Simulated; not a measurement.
# AlN (F-43m): pressure against volume, fitted and tested on a withheld row

System: AlN (F-43m), 1 N and 1 Al in the cell. From the study “AlN (F-43m): zone-centre modes under pressure”.

Method: DFT PBE, scalar-relativistic, plane waves, PAW; PAW set soft_1. Settings shared by all rows: cutoff 420 eV. Only the zone centre was solved, so an instability at another wavevector cannot show here.

Each row is one cell with its response, relaxed at fixed volume as far as symmetry leaves anything free; energies are extrapolated to zero smearing, and E0 is that at rest; shape and atoms are relaxed in each cell where symmetry leaves them free.

Computed values, one withheld:

```
volume (Å³/atom)  pressure (GPa)
          9.5997           24.97
           9.813           18.94
          10.026           13.48
           10.24               ?
          10.453            4.06
           10.56            1.98
          10.666            0.00
           10.88           -3.68
          11.093           -7.01
          11.306          -10.03
```

What pressure should the row at volume = 10.24 Å³/atom hold? Fit a suitable law to the other rows.

**Law.** The bulk modulus is B = −dP/d ln V, and it changes with volume, so the pressure is fitted as a parabola in u = ln(V/10.56). In symbols, P = c0 + c1 u + c2 u², with pressure in GPa.

**Fit.** Least squares on 9 rows gives c0 = 1.9619, c1 = -202.411 and c2 = 401.962.

```
volume (Å³/atom)          u  computed     fit  computed − fit
          9.5997  -0.095341     24.97  24.914           0.056
           9.813  -0.073365     18.94  18.975          -0.035
          10.026  -0.051892     13.48  13.548          -0.068
          10.453  -0.010184      4.06   4.065          -0.005
           10.56          0      1.98   1.962           0.018
          10.666  0.0099878      0.00  -0.020           0.020
           10.88   0.029853     -3.68  -3.722           0.042
          11.093   0.049241     -7.01  -7.030           0.020
          11.306    0.06826    -10.03  -9.982          -0.048
```

At V = 10.56, where u = 0, the slope gives B = −dP/d ln V = 202 GPa. The fit crosses zero pressure at u = 0.00989, V = 10.66 Å³/atom.

**Prediction.** At volume = 10.24 Å³/atom, u = -0.030772, so the law predicts 8.571 GPa. The computed value is 8.54 GPa, 0.031 below the prediction (0.4 % of it). The row lies between fitted rows, so this is an interpolation. The miss is smaller than the rms residual of the fit, 0.040.

Wall times in the study that this comes from, which may hold more runs than are used here (PBE, AlN, 2 atoms, cutoff 420 eV), all on 4 threads of Arm Neoverse V1, shared host:

| run | k-mesh | runs | wall time |
| --- | --- | --- | --- |
| cell relaxation | 10×10×10 | 1 | 2.9 s |
| cell relaxation | 12×12×12 | 1 | 1.8 s |
| DFPT phonons and Raman tensors | 12×12×12 | 1 | 34 s |
| SCF | 12×12×12 | 9 | 0.53 to 0.66 s each |
| DFPT phonons | 12×12×12 | 9 | 5.9 to 12 s each |

[Logs are printed without paths, hosts, clocks, repeated set-up lines and the standing remarks that a program may print on its own settings, such as how far it seeks lower states.]

[Hosts, paths, dates, database ids (printed as entryN), source tags and the programs' standing remarks are cut or masked in the printed files.]
